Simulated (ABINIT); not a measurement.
# LiTaO3 (R3c): G0W0 with ABINIT, start to end, part 2 of 3

How does a plane-wave GW calculation on LiTaO3 (R3c) run from the first input to the gap?

ABINIT 10.8.3; PBE and many-body steps on it, plane waves. Known limits of the many-body steps: not at the basis limit; screening head approximate; coarse k mesh.

So far. Step 2 (Ground state): The gap is indirect, with the least direct gap 0.002 eV higher.

**3. Bands along the symmetry lines**

Level of this step: DFT, PBE with spin-orbit coupling, plane waves, norm-conserving pseudopotentials (ABINIT).

The cheap functional maps the bands first; the places of the edges decide which points the dearer methods must see.

The input, run.abi:

```
acell 3*1.0 Angstrom
rprim 
  2.576999999999 1.487831643701 4.594333333300
  -2.576999999999 1.487831643701 4.594333333300
  0.000000000000 -2.975663287402 4.594333333300
ntypat 3
znucl 3 73 8
natom 10
typat 1 1 2 2 3 3 3 3 3 3
xred 
  0.280800000000 0.280800000000 0.280800000000
  0.780800000000 0.780800000000 0.780800000000
  0.000900000000 0.000900000000 0.000900000000
  0.500900000000 0.500900000000 0.500900000000
  0.119270000000 0.363700000000 0.726430000000
  0.726430000000 0.119270000000 0.363700000000
  0.363700000000 0.726430000000 0.119270000000
  0.226430000000 0.863700000000 0.619270000000
  0.863700000000 0.619270000000 0.226430000000
  0.619270000000 0.226430000000 0.863700000000
pp_dirpath "pseudos"
pseudos "Li.upf, Ta.upf, O.upf"
ecut 36
nspinor 2
iscf -2
irdden 1
kptopt 0
nkpt 31
kpt 
  0.00000000 0.00000000 0.00000000
  -0.12500000 -0.12500000 -0.12500000
  -0.25000000 -0.25000000 -0.25000000
  -0.37500000 -0.37500000 -0.37500000
  -0.50000000 -0.50000000 -0.50000000
  -0.50000000 -0.43414546 -0.56585454
  -0.50000000 -0.36829091 -0.63170909
  -0.50000000 -0.30243636 -0.69756363
  -0.50000000 -0.23658182 -0.76341818
  -0.23658182 0.23658182 -0.50000000
  -0.17743636 0.17743636 -0.50000000
  -0.11829091 0.11829091 -0.50000000
  -0.05914546 0.05914546 -0.50000000
  0.00000000 0.00000000 -0.50000000
  0.00000000 0.00000000 -0.37500000
  0.00000000 0.00000000 -0.25000000
  0.00000000 0.00000000 -0.12500000
  0.00000000 0.00000000 0.00000000
  0.00000000 0.09207273 -0.09207273
  0.00000000 0.18414546 -0.18414546
  0.00000000 0.27621818 -0.27621818
  -0.00000000 0.36829091 -0.36829091
  -0.36829091 0.00000000 -0.63170909
  -0.40121818 0.00000000 -0.59878182
  -0.43414546 0.00000000 -0.56585454
  -0.46707273 0.00000000 -0.53292727
  -0.50000000 0.00000000 -0.50000000
  -0.37500000 0.00000000 -0.37500000
  -0.25000000 0.00000000 -0.25000000
  -0.12500000 0.00000000 -0.12500000
  0.00000000 0.00000000 0.00000000
istwfk *1
nband 84
nbdbuf 6
tolwfr 1e-08
nstep 40
prtwf 0
prtvol 0
indata_prefix "in"
outdata_prefix "out"
tmpdata_prefix "tmp"
```

Started as:

```console
OMP_NUM_THREADS=1 mpirun -n 8 abinit run.abi > log
```

Numbers of over 12 decimals in the logs are rounded to 6 here.

The log of the run:

```text
.Version 10.8.3 of ABINIT. v10.8.2 released Aug 2026.

 Symmetries : space group R3 c (#161); Bravais hR (rhombohedral)
[... echo of the input left out ...]
== DATASET  1 ==================================================================
-   mpi_nproc: 8, omp_nthreads: 1 (-1 if OMP is not activated)

--- !DatasetInfo
iteration_state: {dtset: 1, }
dimensions: {natom: 10, nkpt: 31, mband: 84, nsppol: 1, nspinor: 2, nspden: 1, mpw: 7380, }
cutoff_energies: {ecut:  36.0, pawecutdg:  -1.0, }
electrons: {nelect:   6.80000000E+01, charge:   0.00000000E+00, occopt:   1.00000000E+00, tsmear:   1.00000000E-02, }

 Real(R)+Recip(G) space primitive vectors, cartesian coordinates (Bohr,Bohr^-1):
 R(1)=  4.8698242  2.8115943  8.6820317  G(1)=  0.1026731  0.0592783  0.0383935
 R(2)= -4.8698242  2.8115943  8.6820317  G(2)= -0.1026731  0.0592783  0.0383935
 R(3)=  0.0000000 -5.6231887  8.6820317  G(3)=  0.0000000 -0.1185567  0.0383935
 Unit cell volume ucvol=  7.1324472E+02 bohr^3
 Angles (23,13,12)=  5.61709503E+01  5.61709503E+01  5.61709503E+01 degrees

 getcut: wavevector=  0.0000  0.0000  0.0000  ngfft=  60  60  60
         ecut(hartree)=     36.000   => boxcut(ratio)=   2.14780

--- Pseudopotential description ------------------------------------------------
- Li Generated using ONCVPSP code by D. R. Hamann
-  3.00000   3.00000  180418                  znucl, zion, pspdat
12 -101130 1 -1 1944                          pspcod,pspxc,lmax,lloc,mmax
     nproj     2     2     0     0
     spin-orbit psp
        nprojso     3     0     0
  pspatm : epsatm=    2.74388100
         --- l  ekb(1:nproj) -->
             0   -4.951545   -1.544799
             1   -2.250662   -0.474686
  spin-orbit 1    0.001498   -0.000454    0.000195
 pspatm: atomic psp has been read  and splines computed

- Ta Generated using ONCVPSP code by D. R. Hamann
- 73.00000  13.00000  180420                  znucl, zion, pspdat
12 -101130 3 -1 1484                          pspcod,pspxc,lmax,lloc,mmax
     nproj     2     4     4     4
     spin-orbit psp
        nprojso     4     4     4
  pspatm : epsatm=   21.66001150
         --- l  ekb(1:nproj) -->
             0    1.400318   11.076551
             1    9.398995    1.459542    0.034652    0.000451
             2    1.879630    0.241292    0.000766    0.000045
             3    5.007296    0.253855    0.002471    0.000093
  spin-orbit 1   -9.646393    0.648248    0.026451   -0.005188
  spin-orbit 2    0.084533   -0.029147    0.009681   -0.000290
  spin-orbit 3    0.509095    0.015058   -0.007803   -0.000542
 pspatm: atomic psp has been read  and splines computed

- O Generated using ONCVPSP code by D. R. Hamann
-  8.00000   6.00000  180423                  znucl, zion, pspdat
12 -101130 2 -1 936                           pspcod,pspxc,lmax,lloc,mmax
     nproj     2     2     2     0
     spin-orbit psp
        nprojso     2     2     0
[...]
Non-SCF case, kpt   31 (  0.00000  0.00000  0.00000), residuals and eigenvalues=
[...]
3.1853E-01  3.1853E-01  3.7360E-01  3.7360E-01  3.8101E-01  3.8101E-01
  4.0182E-01  4.0182E-01  4.1687E-01  4.1687E-01  4.9038E-01  4.9128E-01

--- !ResultsGS
iteration_state: {dtset: 1, }
comment   : Summary of ground state results
lattice_vectors:
- [  4.8698242,   2.8115943,   8.6820317, ]
- [ -4.8698242,   2.8115943,   8.6820317, ]
- [  0.0000000,  -5.6231887,   8.6820317, ]
lattice_lengths: [  10.34398,   10.34398,   10.34398, ]
lattice_angles: [ 56.171,  56.171,  56.171, ] # degrees, (23, 13, 12)
lattice_volume:   7.1324472E+02
convergence: {deltae:  0.000E+00, res2:  0.000E+00, residm:  9.993E-09, diffor:  0.000E+00, }
etotal    :  -2.44616192E+02
entropy   :   0.00000000E+00
fermie    :   1.58382927E-01
cartesian_stress_tensor: null
pressure_GPa: null
xred      :
- [  2.8080E-01,   2.8080E-01,   2.8080E-01, Li]
- [  7.8080E-01,   7.8080E-01,   7.8080E-01, Li]
- [  9.0000E-04,   9.0000E-04,   9.0000E-04, Ta]
- [  5.0090E-01,   5.0090E-01,   5.0090E-01, Ta]
- [  1.1927E-01,   3.6370E-01,   7.2643E-01,  O]
- [  7.2643E-01,   1.1927E-01,   3.6370E-01,  O]
- [  3.6370E-01,   7.2643E-01,   1.1927E-01,  O]
- [  2.2643E-01,   8.6370E-01,   6.1927E-01,  O]
- [  8.6370E-01,   6.1927E-01,   2.2643E-01,  O]
- [  6.1927E-01,   2.2643E-01,   8.6370E-01,  O]
cartesian_forces: null
force_length_stats: {min: null, max: null, mean: null, }

 Integrated electronic density in atomic spheres:
 ------------------------------------------------
 Atom  Sphere_radius  Integrated_density
[...]
================================================================================

 ----iterations are completed or convergence reached----

 Mean square residual over all n,k,spin=   51.624E-10; max=  99.933E-10
 reduced coordinates (array xred) for   10 atoms
[...]
0.863700000000      0.619270000000      0.226430000000
       0.619270000000      0.226430000000      0.863700000000

 cartesian coordinates (angstrom) at end:
[...]
length scales=  1.889726125908  1.889726125908  1.889726125908 bohr
              =  1.000000000000  1.000000000000  1.000000000000 angstroms
 prteigrs : about to open file out_EIG
 Eigenvalues (hartree) for nkpt=  31  k points:
 kpt#   1, nband= 84, wtk=  1.00000, kpt=  0.0000  0.0000  0.0000 (reduced coord)
[...]
kpt#   2, nband= 84, wtk=  1.00000, kpt= -0.1250 -0.1250 -0.1250 (reduced coord)
[...]
kpt#   3, nband= 84, wtk=  1.00000, kpt= -0.2500 -0.2500 -0.2500 (reduced coord)
[...]
kpt#  30, nband= 84, wtk=  1.00000, kpt= -0.1250  0.0000 -0.1250 (reduced coord)
[...]
0.42670    0.42675    0.48942    0.49227
 kpt#  31, nband= 84, wtk=  1.00000, kpt=  0.0000  0.0000  0.0000 (reduced coord)
[...]
0.15723    0.15723    0.15832    0.15832    0.29932    0.29932    0.30326    0.30326
   0.31853    0.31853    0.37360    0.37360    0.38101    0.38101    0.40182    0.40182
   0.41687    0.41687    0.49038    0.49128

== END DATASET(S) ==============================================================
================================================================================

 -outvars: echo values of variables after computation  --------
            nband          84
             nkpt          31
          spgroup         161
 [... the other variables as echoed above ...]

 Calculation completed.
```

Run time: 4.4 min. Hardware: 8 MPI ranks of AMD EPYC 7R43, shared host; peak memory 1.5 GiB; 35 min of CPU time.

This step gave:

| Quantity | Value |
| --- | --- |
| gap | 3.815 eV |
| k of the valence top | -0.125, -0.125, -0.125 |
| k of the conduction bottom | 0, 0, 0 |
| least direct gap | 3.837 eV |

The gap is 3.815 eV, −0.020 eV from the run before at this level.

The electronic bands at the labelled points (eV, zero at the top of the highest filled band):

| point | band 65 | band 66 | band 67 | band 68 | band 69 | band 70 | band 71 | band 72 |
| --- | --- | --- | --- | --- | --- | --- | --- | --- |
| Γ | -0.05 | -0.05 | -0.02 | -0.02 | 3.81 | 3.81 | 3.92 | 3.92 |
| halfway | -0.06 | -0.06 | -0.02 | -0.02 | 4.34 | 4.43 | 4.43 | 4.48 |
| T | -0.29 | -0.29 | -0.29 | -0.29 | 5.19 | 5.19 | 5.19 | 5.19 |
| halfway | -0.31 | -0.31 | -0.29 | -0.29 | 4.73 | 4.73 | 4.91 | 4.91 |
| H2 | -0.34 | -0.34 | -0.30 | -0.30 | 4.33 | 4.33 | 4.55 | 4.55 |
| jump to H0 | -0.34 | -0.34 | -0.30 | -0.30 | 4.33 | 4.33 | 4.55 | 4.55 |
| halfway | -0.25 | -0.25 | -0.21 | -0.21 | 4.33 | 4.33 | 4.55 | 4.55 |
| L | -0.26 | -0.26 | -0.24 | -0.24 | 4.61 | 4.61 | 4.70 | 4.70 |
| halfway | -0.20 | -0.20 | -0.10 | -0.08 | 4.01 | 4.10 | 4.27 | 4.35 |
| Γ | -0.05 | -0.05 | -0.02 | -0.02 | 3.81 | 3.81 | 3.92 | 3.92 |
| halfway | -0.31 | -0.30 | -0.05 | -0.05 | 4.10 | 4.27 | 4.43 | 4.52 |
| S0 | -0.47 | -0.43 | -0.17 | -0.16 | 3.99 | 4.16 | 4.58 | 4.69 |
| jump to S2 | -0.47 | -0.43 | -0.17 | -0.16 | 3.99 | 4.16 | 4.58 | 4.69 |
| halfway | -0.47 | -0.40 | -0.22 | -0.20 | 3.89 | 4.02 | 4.58 | 4.65 |
| F | -0.45 | -0.45 | -0.27 | -0.27 | 3.94 | 3.94 | 4.61 | 4.61 |
| halfway | -0.24 | -0.22 | -0.12 | -0.10 | 3.95 | 3.98 | 4.55 | 4.59 |
| Γ | -0.05 | -0.05 | -0.02 | -0.02 | 3.81 | 3.81 | 3.92 | 3.92 |

**4. Empty states on the mesh, 2×2×2 mesh, 186 bands**

The sums over transitions need many empty states on a uniform mesh; this step solves for them.

The input, run.abi:

```
acell 3*1.0 Angstrom
rprim 
  2.576999999999 1.487831643701 4.594333333300
  -2.576999999999 1.487831643701 4.594333333300
  0.000000000000 -2.975663287402 4.594333333300
ntypat 3
znucl 3 73 8
natom 10
typat 1 1 2 2 3 3 3 3 3 3
xred 
  0.280800000000 0.280800000000 0.280800000000
  0.780800000000 0.780800000000 0.780800000000
  0.000900000000 0.000900000000 0.000900000000
  0.500900000000 0.500900000000 0.500900000000
  0.119270000000 0.363700000000 0.726430000000
  0.726430000000 0.119270000000 0.363700000000
  0.363700000000 0.726430000000 0.119270000000
  0.226430000000 0.863700000000 0.619270000000
  0.863700000000 0.619270000000 0.226430000000
  0.619270000000 0.226430000000 0.863700000000
pp_dirpath "pseudos"
pseudos "Li.upf, Ta.upf, O.upf"
ecut 36
nspinor 2
ngkpt 2 2 2
nshiftk 1
shiftk 0 0 0
kptopt 1
chksymbreak 0
iscf -2
irdden 1
istwfk *1
nband 186
nbdbuf 16
tolwfr 1e-09
nstep 60
prtvol 0
indata_prefix "in"
outdata_prefix "out"
tmpdata_prefix "tmp"
```

Started as:

```console
OMP_NUM_THREADS=2 mpirun -n 4 abinit run.abi > log
```

The log of the run:

```text
.Version 10.8.3 of ABINIT. v10.8.2 released Aug 2026.

 Symmetries : space group R3 c (#161); Bravais hR (rhombohedral)
[... echo of the input left out ...]
== DATASET  1 ==================================================================
-   mpi_nproc: 4, omp_nthreads: 2 (-1 if OMP is not activated)

--- !DatasetInfo
iteration_state: {dtset: 1, }
dimensions: {natom: 10, nkpt: 4, mband: 186, nsppol: 1, nspinor: 2, nspden: 1, mpw: 7372, }
cutoff_energies: {ecut:  36.0, pawecutdg:  -1.0, }
electrons: {nelect:   6.80000000E+01, charge:   0.00000000E+00, occopt:   1.00000000E+00, tsmear:   1.00000000E-02, }

 Real(R)+Recip(G) space primitive vectors, cartesian coordinates (Bohr,Bohr^-1):
 R(1)=  4.8698242  2.8115943  8.6820317  G(1)=  0.1026731  0.0592783  0.0383935
 R(2)= -4.8698242  2.8115943  8.6820317  G(2)= -0.1026731  0.0592783  0.0383935
 R(3)=  0.0000000 -5.6231887  8.6820317  G(3)=  0.0000000 -0.1185567  0.0383935
 Unit cell volume ucvol=  7.1324472E+02 bohr^3
 Angles (23,13,12)=  5.61709503E+01  5.61709503E+01  5.61709503E+01 degrees

 getcut: wavevector=  0.0000  0.0000  0.0000  ngfft=  60  60  60
         ecut(hartree)=     36.000   => boxcut(ratio)=   2.14780

--- Pseudopotential description ------------------------------------------------
- Li Generated using ONCVPSP code by D. R. Hamann
-  3.00000   3.00000  180418                  znucl, zion, pspdat
12 -101130 1 -1 1944                          pspcod,pspxc,lmax,lloc,mmax
     nproj     2     2     0     0
     spin-orbit psp
        nprojso     3     0     0
  pspatm : epsatm=    2.74388100
         --- l  ekb(1:nproj) -->
             0   -4.951545   -1.544799
             1   -2.250662   -0.474686
  spin-orbit 1    0.001498   -0.000454    0.000195
 pspatm: atomic psp has been read  and splines computed

- Ta Generated using ONCVPSP code by D. R. Hamann
- 73.00000  13.00000  180420                  znucl, zion, pspdat
12 -101130 3 -1 1484                          pspcod,pspxc,lmax,lloc,mmax
     nproj     2     4     4     4
     spin-orbit psp
        nprojso     4     4     4
  pspatm : epsatm=   21.66001150
         --- l  ekb(1:nproj) -->
             0    1.400318   11.076551
             1    9.398995    1.459542    0.034652    0.000451
             2    1.879630    0.241292    0.000766    0.000045
             3    5.007296    0.253855    0.002471    0.000093
  spin-orbit 1   -9.646393    0.648248    0.026451   -0.005188
  spin-orbit 2    0.084533   -0.029147    0.009681   -0.000290
  spin-orbit 3    0.509095    0.015058   -0.007803   -0.000542
 pspatm: atomic psp has been read  and splines computed

- O Generated using ONCVPSP code by D. R. Hamann
-  8.00000   6.00000  180423                  znucl, zion, pspdat
12 -101130 2 -1 936                           pspcod,pspxc,lmax,lloc,mmax
     nproj     2     2     2     0
     spin-orbit psp
        nprojso     2     2     0
[...]
6.77E-04  1.02E-03
 -2.2934E+00 -2.2934E+00 -2.2932E+00 -2.2932E+00 -1.4078E+00 -1.4078E+00
 -1.4077E+00 -1.4077E+00 -1.2997E+00 -1.2997E+00 -1.2979E+00 -1.2979E+00
 -9.8749E-01 -9.8749E-01 -9.8643E-01 -9.8643E-01 -9.8127E-01 -9.8127E-01
[...]
1.3700E+00  1.3700E+00  1.4007E+00  1.4007E+00  1.4359E+00  1.4362E+00
  1.4501E+00  1.4503E+00  1.4517E+00  1.4533E+00  1.4668E+00  1.4694E+00
 prteigrs : prtvol=0 or 1, do not print more k-points.

--- !ResultsGS
iteration_state: {dtset: 1, }
comment   : Summary of ground state results
lattice_vectors:
- [  4.8698242,   2.8115943,   8.6820317, ]
- [ -4.8698242,   2.8115943,   8.6820317, ]
- [  0.0000000,  -5.6231887,   8.6820317, ]
lattice_lengths: [  10.34398,   10.34398,   10.34398, ]
lattice_angles: [ 56.171,  56.171,  56.171, ] # degrees, (23, 13, 12)
lattice_volume:   7.1324472E+02
convergence: {deltae:  0.000E+00, res2:  0.000E+00, residm:  9.911E-10, diffor:  0.000E+00, }
etotal    :  -2.44616192E+02
entropy   :   0.00000000E+00
fermie    :   1.58382927E-01
cartesian_stress_tensor: null
pressure_GPa: null
xred      :
- [  2.8080E-01,   2.8080E-01,   2.8080E-01, Li]
- [  7.8080E-01,   7.8080E-01,   7.8080E-01, Li]
- [  9.0000E-04,   9.0000E-04,   9.0000E-04, Ta]
- [  5.0090E-01,   5.0090E-01,   5.0090E-01, Ta]
- [  1.1927E-01,   3.6370E-01,   7.2643E-01,  O]
- [  7.2643E-01,   1.1927E-01,   3.6370E-01,  O]
- [  3.6370E-01,   7.2643E-01,   1.1927E-01,  O]
- [  2.2643E-01,   8.6370E-01,   6.1927E-01,  O]
- [  8.6370E-01,   6.1927E-01,   2.2643E-01,  O]
- [  6.1927E-01,   2.2643E-01,   8.6370E-01,  O]
cartesian_forces: null
force_length_stats: {min: null, max: null, mean: null, }

 Integrated electronic density in atomic spheres:
 ------------------------------------------------
 Atom  Sphere_radius  Integrated_density
[...]
================================================================================

 ----iterations are completed or convergence reached----

 Mean square residual over all n,k,spin=   51.944E-11; max=  99.107E-11
 reduced coordinates (array xred) for   10 atoms
[...]
0.863700000000      0.619270000000      0.226430000000
       0.619270000000      0.226430000000      0.863700000000

 cartesian coordinates (angstrom) at end:
    1     -0.000000    -0.000000     3.870266
    2      0.000000     0.000000    10.761766
    3     -0.000000    -0.000000     0.012405
[...]
9      0.629896     1.532630     7.853553
   10      1.012349    -1.311821     7.853553
 length scales=  1.889726125908  1.889726125908  1.889726125908 bohr
              =  1.000000000000  1.000000000000  1.000000000000 angstroms
 prteigrs : about to open file out_EIG
 Eigenvalues (hartree) for nkpt=   4  k points:
 kpt#   1, nband=186, wtk=  0.12500, kpt=  0.0000  0.0000  0.0000 (reduced coord)
[...]
1.33361    1.33361    1.35812    1.35812    1.36505    1.36505    1.36999    1.36999
   1.40067    1.40067    1.43588    1.43622    1.45011    1.45035    1.45171    1.45327
   1.46678    1.46942
 prteigrs : prtvol=0 or 1, do not print more k-points.

== END DATASET(S) ==============================================================
================================================================================

 -outvars: echo values of variables after computation  --------
            nband         186
             nkpt           4
          spgroup         161
 [... the other variables as echoed above ...]

 Calculation completed.
```

Run time: 2.4 min. Hardware: 4 MPI ranks; peak memory 0.56 GiB.

Numbers from this step:

```
gap                                                           : 3.837 eV
k of the valence top                                          : 0, 0, 0
k of the conduction bottom                                    : 0, 0, 0
least direct gap                                              : 3.837 eV
k points computed                                             : 4
lowest point of the top converged band, above the valence top : 31.97 eV
```

On this mesh the gap is 3.837 eV.

[end of part 2 of 3]

[Paths, hosts, dates, memory and timing lines, banners, echoed tables and standing remarks are left out of the program output.]

[Logs are printed without paths, hosts, clocks, repeated set-up lines and the standing remarks that a program may print on its own settings, such as how far it seeks lower states.]

[Runs of the session that timed out or met a known fault of the program may be left out.]

[Hosts, paths, dates, database ids (printed as entryN), source tags and the programs' standing remarks are cut or masked in the printed files.]

[G0W0 gaps are taken among the corrected bands and points alone; a level outside them can change the order at an edge.]

[Where the unnamed code stands beside ABINIT at settings called matched, ABINIT's density can come from a denser mesh and the files from another edition; pairs whose starting gaps differed by over 0.03 eV were left out, so agreement reads better than it is.]
